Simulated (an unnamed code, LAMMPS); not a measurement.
# A ladder of settings on glassy 32SiO2-46B2O3-11MgO-11CaO (mol %) (137 atoms)

One fixed geometry of glassy 32SiO2-46B2O3-11MgO-11CaO (mol %) (137 atoms) is solved on a ladder of settings. A setting counts as converged where the r.m.s. difference of forces stays under 1 % of the r.m.s. force.

Main program and level: unnamed code; Kohn-Sham DFT, PBE, PAW (set soft_2), plane waves.

Most raw output is cut from this account.

## 1. The starting structure

The cell holds 137 atoms: 12 Si, 34 B, 4 Mg, 4 Ca and 83 O. Its edges and angles: a = 11.729 Å, b = 11.729 Å, c = 11.729 Å, α = 90.0°, β = 90.0°, γ = 90.0°. 137 atoms (12 Si, 34 B, 4 Mg, 4 Ca, 83 O) placed at random at 2.18 g/cm³, melted at 3000 K for 20 ps at fixed volume with the Buckingham and Coulomb pair potential of Guillot and Sator (Geochim. Cosmochim. Acta 71, 1249 (2007)) with the boron terms of Wang et al. (J. Non-Cryst. Solids 498, 294 (2018)). Quenched from 3000 K to 300 K at 30 K/ps and fixed volume, held 10 ps at zero pressure.

Limits known from the start: The quench rate of 30 K/ps far exceeds what a furnace or splat quench reaches, so expect more defects and frozen-in strain than in a real sample. The network of bonds at the start is that of the classical potential that made the cell, and needn't be the one that DFT or experiment would give. Only the Γ point is sampled in the main run, in a cell whose shortest periodic width is 12 Å.

## 2. The classical run that made the cell

A classical potential makes the cell, at a small fraction of what the same run would cost in DFT.

This step: classical MD, Buckingham and Coulomb pair potential of Guillot and Sator (Geochim. Cosmochim. Acta 71, 1249 (2007)) with the boron terms of Wang et al. (J. Non-Cryst. Solids 498, 294 (2018)) (LAMMPS 22 Jul 2025 - Update 4).

The input, in.lmp:

```
# melt-quench of Si12B34Mg4Ca4O83
units metal
atom_style charge
boundary p p p
region box block 0 12.0359 0 12.0359 0 12.0359
create_box 5 box
mass 1 28.0850   # Si
mass 2 10.8100   # B
mass 3 24.3050   # Mg
mass 4 40.0780   # Ca
mass 5 15.9990   # O
create_atoms 1 random 12 37743 NULL overlap 1.5 maxtry 2000
create_atoms 2 random 34 37750 NULL overlap 1.5 maxtry 2000
create_atoms 3 random 4 37757 NULL overlap 1.5 maxtry 2000
create_atoms 4 random 4 37764 NULL overlap 1.5 maxtry 2000
create_atoms 5 random 83 37771 NULL overlap 1.5 maxtry 2000
pair_style buck/coul/long 9.0
pair_coeff * * 0.0 1.0 0.0
pair_coeff 1 5 50306.10 0.161 46.2978   # Si-O
pair_coeff 2 5 206941.81 0.124 35.0018   # B-O
pair_coeff 3 5 32652.64 0.178 27.281   # Mg-O
pair_coeff 4 5 155667.70 0.178 42.2597   # Ca-O
pair_coeff 5 5 9022.79 0.265 85.0921   # O-O
pair_coeff 2 2 484.40 0.35 0.0   # B-B
pair_coeff 1 2 337.70 0.29 0.0   # Si-B
set type 1 charge 1.89
set type 2 charge 1.4175
set type 3 charge 0.945
set type 4 charge 0.945
set type 5 charge -0.945
kspace_style pppm 1.0e-4
neigh_modify delay 0 every 1 check yes
thermo_style custom step time temp pe press density
thermo_modify norm yes
# [... 17 lines left out ...]
fix md all nvt temp 3000 300 0.1
run 90000 post no
unfix md
thermo 3333
fix md all npt temp 300 300 0.1 iso 0 0 1
run 10000 post no
unfix md
write_dump all custom glass.dump id type xs ys zs modify sort id
```

Launch:

```
$ lmp -in in.lmp -log none -nocite
```

## 3. Plane-wave single point

The first run fixes the reference, at a cutoff of 420 eV.

The input, input.yaml:

```yaml
crystal:
  lattice:
    - [11.72892, 0.0, 0.0]
    - [0.0, 11.72892, 0.0]
    - [0.0, 0.0, 11.72892]
  atoms:
    - { symbol: Si, position: [0.26449, 0.62785, 0.95788] }
    - { symbol: Si, position: [0.69676, 0.6425, 0.76699] }
    - { symbol: Si, position: [0.68475, 0.9867, 0.8868] }
    - { symbol: Si, position: [0.64354, 0.99428, 0.56705] }
    - { symbol: Si, position: [0.94349, 0.72091, 0.48777] }
    - { symbol: Si, position: [0.57664, 0.35054, 0.02435] }
    - { symbol: Si, position: [0.10557, 0.34772, 0.103] }
    - { symbol: Si, position: [0.03808, 0.16212, 0.77868] }
    - { symbol: Si, position: [0.83379, 0.03421, 0.21963] }
    - { symbol: Si, position: [0.34736, 0.86777, 0.91929] }
    - { symbol: Si, position: [0.19883, 0.80126, 0.56818] }
    - { symbol: Si, position: [0.63772, 0.74444, 0.52202] }
    - { symbol: B, position: [0.8657, 0.80782, 0.26364] }
    - { symbol: B, position: [0.08376, 0.13814, 0.0207] }
    - { symbol: B, position: [0.11485, 0.91919, 0.97638] }
    - { symbol: B, position: [0.57443, 0.5294, 0.16895] }
    - { symbol: B, position: [0.46292, 0.1971, 0.21543] }
    - { symbol: B, position: [0.95169, 0.23056, 0.33236] }
    - { symbol: B, position: [0.91874, 0.89392, 0.87422] }
    - { symbol: B, position: [0.90812, 0.73516, 0.72335] }
    - { symbol: B, position: [0.3371, 0.38842, 0.01139] }
    - { symbol: B, position: [0.76087, 0.19441, 0.04012] }
    - { symbol: B, position: [0.73626, 0.41493, 0.8394] }
    - { symbol: B, position: [0.89242, 0.39022, 0.00522] }
    - { symbol: B, position: [0.13289, 0.671, 0.7478] }
    - { symbol: B, position: [0.36521, 0.58974, 0.22121] }
    - { symbol: B, position: [0.04302, 0.49589, 0.47556] }
    - { symbol: B, position: [0.16276, 0.16834, 0.40828] }
    - { symbol: B, position: [0.20556, 0.97627, 0.26791] }
    - { symbol: B, position: [0.70696, 0.57794, 0.34842] }
    - { symbol: B, position: [0.15534, 0.50517, 0.28561] }
    - { symbol: B, position: [0.49836, 0.92253, 0.74488] }
    [... 99 atom lines left out ...]
    - { symbol: O, position: [0.1378, 0.49226, 0.40313] }
    - { symbol: O, position: [0.61979, 0.07932, 0.45821] }
    - { symbol: O, position: [0.21038, 0.87947, 0.92087] }
    - { symbol: O, position: [0.70242, 0.12037, 0.84601] }
    - { symbol: O, position: [0.63361, 0.40073, 0.90884] }
    - { symbol: O, position: [0.35835, 0.73221, 0.9581] }
kpoints:
  mp_grid: { grid: [1, 1, 1] }
hamiltonian:
  xc: pbe
scf:
  occupations: { method: fixed }
output:
  forces: true
  stress: true
  populations: true
  dos:
    method: { smearing: { sigma: 0.15 } }
    de: 0.1
    projected: { site_lists: { B: [B], Ca: [Ca], Mg: [Mg], O: [O], Si: [Si] } }
  eigenvalues: true
  write_density: true
  write_potential: true
  volumetric_format: npy
```

Launch:

```
$ dft run input.yaml --threads 4 --pin off --max-ram 8192MiB --backend cpu --events-out ev --progress --plain --runs-dir out
```

Elapsed: 39 s, on 4 threads of Arm Neoverse V2, shared host; peak memory 2.4 GiB; 2.5 min of CPU time.

The program notes that the exchange-correlation potential is rough where the density is thin.

The run gave:

```
free energy                                      : -75112.3539 eV
free energy per atom                             : -548.2654 eV/atom
SCF cycles                                       : 11
pressure                                         : -3.275 GPa
r.m.s. force component                           : 1.139 eV/Å
longest force                                    : 5.094 eV/Å
Fermi energy                                     : 4.809 eV
gap (highest filled to lowest empty level) : 2.663 eV
spilling of the projection                       : 0.01039
```

The r.m.s. force component of 1.1 eV/Å and the pressure of -3.3 GPa set the scale for the differences below.

## 4. K-mesh 2×2×2

A denser mesh tests the sampling of the Brillouin zone.

Changes to input.yaml since step 3:

```diff
@@ -8,3 +8,3 @@
 kpoints:
-  mp_grid: { grid: [1, 1, 1] }
+  mp_grid: { grid: [2, 2, 2] }
 hamiltonian:
@@ -22,4 +22 @@
   eigenvalues: true
-  write_density: true
-  write_potential: true
-  volumetric_format: npy
```

It took 6 min on 4 threads; peak memory 6.3 GiB; 23 min of CPU time.

The program notes that it cut back its work space to fit the memory limit.

Forces differ from the reference by 2.0 meV/Å r.m.s., 0.18 % of their size, well within a tolerance of 1 %; the energy by -0.29 meV/atom. It took 6 min and 11 cycles; the reference's time can't be set against it, since the two runs asked for unlike analyses.

## 5. Cutoff 600 eV

The basis is enlarged, to see how much basis error the reference still holds. It goes from 420 to 600 eV.

input.yaml, the sections that differ from step 4:

```yaml
kpoints:
  mp_grid: { grid: [1, 1, 1] }
output:
  forces: true
  stress: true
  populations: true
  dos:
    method: { smearing: { sigma: 0.1 } }
    de: 0.1
    projected: { site_lists: { B: [B], Ca: [Ca], Mg: [Mg], O: [O], Si: [Si] } }
  eigenvalues: true
basis:
  ecutwfc: "600 eV"
# crystal, hamiltonian, scf: as in step 4
```

Elapsed: 57 s, on 4 threads; peak memory 3.8 GiB.

Forces differ from the reference by 0.99 meV/Å r.m.s., 0.087 % of their size, well within a tolerance of 1 %; the energy by -4.0 meV/atom. It took 57 s and 11 cycles; the reference's time can't be set against it, since the two runs asked for unlike analyses.

## 6. Cutoff 350 eV

A lower cutoff means fewer plane waves; the question is what that does to the forces. It goes from 420 to 350 eV.

Changes to input.yaml since step 5:

```diff
@@ -16,3 +16,3 @@
   stress: true
-  populations: true
+  populations: intrinsic
   dos:
@@ -23,2 +23,2 @@
 basis:
-  ecutwfc: "600 eV"
+  ecutwfc: "350 eV"
```

Elapsed: 28 s, on 4 threads; peak memory 1.9 GiB.

The program notes that the cutoff lies under the one recommended for these potentials.

Forces differ from the reference by 10 meV/Å r.m.s., 0.88 % of their size, within a tolerance of 1 %; the energy by +56 meV/atom, the pressure by -0.029 GPa and the gap by -0.008 eV.

## 7. R2SCAN+rVV10 (500 eV)

The model changes to r2SCAN+rVV10: the semilocal functional is swapped along with the treatment of dispersion, so the differences belong to both. Besides, the cutoff goes from 420 to 500 eV.

This step: Kohn-Sham DFT, r2SCAN+rVV10, PAW (set soft_2), plane waves (unnamed code).

input.yaml, the sections that differ from step 6:

```yaml
hamiltonian:
  xc: r2scan
  dispersion: rvv10
output:
  forces: true
  stress: true
  populations: intrinsic
  dos:
    method: { smearing: { sigma: 0.08 } }
    de: 0.1
    projected: { site_lists: { B: [B], Ca: [Ca], Mg: [Mg], O: [O], Si: [Si] } }
  eigenvalues: true
# crystal, kpoints, scf: as in step 6
# basis: removed
```

Wall time 2.7 min (4 threads); peak memory 5.8 GiB; 11 min of CPU time.

Keys that differ from the reference: hamiltonian.dispersion = "rvv10" and hamiltonian.xc = "r2scan".

Forces differ from the reference by 105 meV/Å r.m.s., 9.2 % of their size; the pressure by -5.1 GPa and the gap by +0.44 eV. It took 2.7 min and 11 cycles; the reference's time can't be set against it, since the two runs asked for unlike analyses.

## 8. Support functions medium

With localised support functions most steps grow linearly with size, though the diagonalisation grows faster unless the density matrix is cut; this run measures error and cost at this size. Besides, the program derives a nominal cutoff of 464 eV for this run, against the reference's 420.

This step: Kohn-Sham DFT, PBE, PAW (set soft_2), localised support functions (medium) (unnamed code).

input.yaml, the sections that differ from step 7:

```yaml
hamiltonian:
  xc: pbe
scf:
  occupations: { method: fixed }
  eigensolver: { kind: { support_functions: { accuracy: medium } } }
  max_iter: 150
output:
  forces: true
  stress: true
  populations: true
  dos:
    method: { smearing: { sigma: 0.15 } }
    de: 0.1
    projected: { site_lists: { B: [B], Ca: [Ca], Mg: [Mg], O: [O], Si: [Si] } }
  eigenvalues: true
# crystal, kpoints: as in step 7
```

Run time: 3.2 min. Hardware: 4 threads; peak memory 4.6 GiB.

The program notes that the band table was not solved further than the SCF left it and it switched symmetry off.

Keys that differ from the reference: support_functions.accuracy = "medium" and scf.max_iter = 150.

Forces differ from the reference by 1.1 meV/Å r.m.s., 0.098 % of their size, well within a tolerance of 1 %; the energy by -5.2 meV/atom. It took 3.2 min and 14 cycles; the reference's time can't be set against it, since the two runs asked for unlike analyses.

## 9. Support functions low

With localised support functions most steps grow linearly with size, though the diagonalisation grows faster unless the density matrix is cut; this run measures error and cost at this size.

This step: Kohn-Sham DFT, PBE, PAW (set soft_2), localised support functions (low) (unnamed code).

input.yaml, the sections that differ from step 8:

```yaml
scf:
  occupations: { method: fixed }
  eigensolver: { kind: { support_functions: { accuracy: low } } }
  max_iter: 150
output:
  forces: true
  stress: true
  populations: true
  dos:
    method: { smearing: { sigma: 0.08 } }
    de: 0.1
    projected: { site_lists: { B: [B], Ca: [Ca], Mg: [Mg], O: [O], Si: [Si] } }
  eigenvalues: true
# crystal, kpoints, hamiltonian: as in step 8
```

Elapsed: 2.9 min, on 4 threads; peak memory 4.5 GiB.

Keys that differ from the reference: support_functions.accuracy = "low" and scf.max_iter = 150.

Forces differ from the reference by 1.2 meV/Å r.m.s., 0.10 % of their size, well within a tolerance of 1 %; the energy by -5.2 meV/atom. It took 2.9 min and 12 cycles; the reference's time can't be set against it, since the two runs asked for unlike analyses.

## 10. With accuracy = "high" and scf.algorithm = "density_mixing"

Changed here: accuracy = "high" and scf.algorithm = "density_mixing".

This step: Kohn-Sham DFT, PBE, PAW (set soft_2), plane waves (unnamed code).

input.yaml, the sections that differ from step 9:

```yaml
scf:
  occupations: { method: fixed }
  algorithm: density_mixing
output:
  forces: true
  stress: true
  populations: true
  dos:
    method: { smearing: { sigma: 0.1 } }
    de: 0.1
    projected: { site_lists: { B: [B], Ca: [Ca], Mg: [Mg], O: [O], Si: [Si] } }
  eigenvalues: true
accuracy: high
# crystal, kpoints, hamiltonian: as in step 9
```

The job ended after 40 s (4 threads; peak memory 2.6 GiB; 2.6 min of CPU time).

Forces differ from the reference by 0.005 meV/Å r.m.s., 4.0e-4 % of their size, well within a tolerance of 1 %.

## 11. What each setting buys

Differences are against the plane-wave reference (Kohn-Sham DFT, PBE, PAW (set soft_2), plane waves), whose r.m.s. force component is 1.14 eV/Å. Energies are set beside the reference only for runs with its functional, potentials and electron count. The program adds a Pulay correction for the finite basis to its stress, so pressure follows the cutoff otherwise than in a code without one. Times are for 4 threads of Arm Neoverse V2, shared host. The reference's time includes grids, which some other runs skip.

```csv
run,"Δ force, r.m.s. (meV/Å)",share of r.m.s. force (%),Δ energy (meV/atom),Δ pressure (GPa),Δ gap (eV),cycles,time,host memory (GiB)
reference,-,-,-,-,-,11,39 s,2.4
k-mesh 2×2×2,2.00,0.176,-0.290,9.0e-4,8.0e-4,11,6 min,6.3
cutoff 600 eV,0.994,0.0872,-4.02,0.015,0.001,11,57 s,3.8
cutoff 350 eV,10.0,0.880,55.9,-0.029,-0.008,11,28 s,1.9
r2SCAN+rVV10 (500 eV),105,9.23,-,-5.08,0.440,11,2.7 min,5.8
support functions medium,1.12,0.0982,-5.15,0.0149,0.001,14,3.2 min,4.6
support functions low,1.19,0.104,-5.15,0.0157,0.0018,12,2.9 min,4.5
accuracy = "high" and scf.algorithm = "density_mixing",0.005,4.0e-4,0,0,0,13,40 s,2.6
```

## 12. The reference in detail

With the settings judged, the reference run is read for its physics.

Length of the force by element:

| element | coordination | atoms | mean length of the force (eV/Å) | spread | least | most |
| --- | --- | --- | --- | --- | --- | --- |
| B | all | 34 | 2.47 | 0.974 | 0.768 | 5.09 |
| Ca | all | 4 | 1.36 | 0.504 | 0.662 | 2.07 |
| Mg | all | 4 | 1.05 | 0.557 | 0.269 | 1.59 |
| O | all | 83 | 1.32 | 0.751 | 0.265 | 4.31 |
| Si | all | 12 | 2.44 | 1.20 | 0.909 | 4.98 |

Löwdin charges by element (they lack the spilled electrons, 0.055 e an atom on average):

| element | coordination | atoms | mean charge (e) | spread | least | most |
| --- | --- | --- | --- | --- | --- | --- |
| B | all | 34 | 0.618 | 0.044 | 0.542 | 0.705 |
| Ca | all | 4 | 1.81 | 0.0088 | 1.80 | 1.82 |
| Mg | all | 4 | 1.66 | 0.0045 | 1.66 | 1.67 |
| O | all | 83 | -0.584 | 0.120 | -0.845 | -0.353 |
| Si | all | 12 | 1.76 | 0.0239 | 1.72 | 1.81 |

Density of states as counts of states in windows of 1 eV (from the Fermi level), total and the larger projections:

| from (eV) | to (eV) | total | O p | B p |
| --- | --- | --- | --- | --- |
| -10 | -9 | 35.7 | 25.3 | 4.7 |
| -9 | -8 | 46.5 | 32.9 | 8.4 |
| -8 | -7 | 26.3 | 19.0 | 4.8 |
| -7 | -6 | 41.1 | 31.7 | 5.7 |
| -6 | -5 | 63.0 | 52.4 | 5.2 |
| -5 | -4 | 75.3 | 67.5 | 3.2 |
| -4 | -3 | 79.7 | 74.6 | 1.9 |
| -3 | -2 | 53.7 | 51.2 | 0.9 |
| -2 | -1 | 19.1 | 18.0 | 0.6 |
| -1 | 0 | 9.2 | 8.7 | 0.2 |
| 0 | 1 | 0.8 | 0.7 | 0.0 |
| 1 | 2 | 0.0 | 0.0 | 0.0 |
| 2 | 3 | 4.0 | 0.4 | 1.3 |
| 3 | 4 | 20.3 | 2.5 | 8.0 |
| 4 | 5 | 50.8 | 5.7 | 16.1 |

With fixed occupations the program's Fermi level is the highest filled level; weight inside the gap is the broadening of levels at its edges.

Between -26 and -10 eV lie 238 more states.

The stored curve holds about 688 of the 728 electrons; the rest, give or take the few that broadening carries across the Fermi level, lie in deeper levels below its range.

The levels nearest the highest filled one (over half full), pooled over k-points and spins:

| level less the highest filled one (eV) | occupation |
| --- | --- |
| -1.16 | 2 |
| -0.809 | 2 |
| -0.722 | 2 |
| -0.69 | 2 |
| -0.624 | 2 |
| 0 | 2 |
| 2.66 | 0 |
| 2.84 | 0 |
| 3.29 | 0 |
| 3.31 | 0 |
| 3.46 | 0 |
| 3.49 | 0 |

(Continued in part 2 of 2.)

[Logs are printed without paths, hosts, clocks, repeated set-up lines and the standing remarks that a program may print on its own settings, such as how far it seeks lower states.]

[Hosts, paths, dates, database ids (printed as entryN), source tags and the programs' standing remarks are cut or masked in the printed files.]
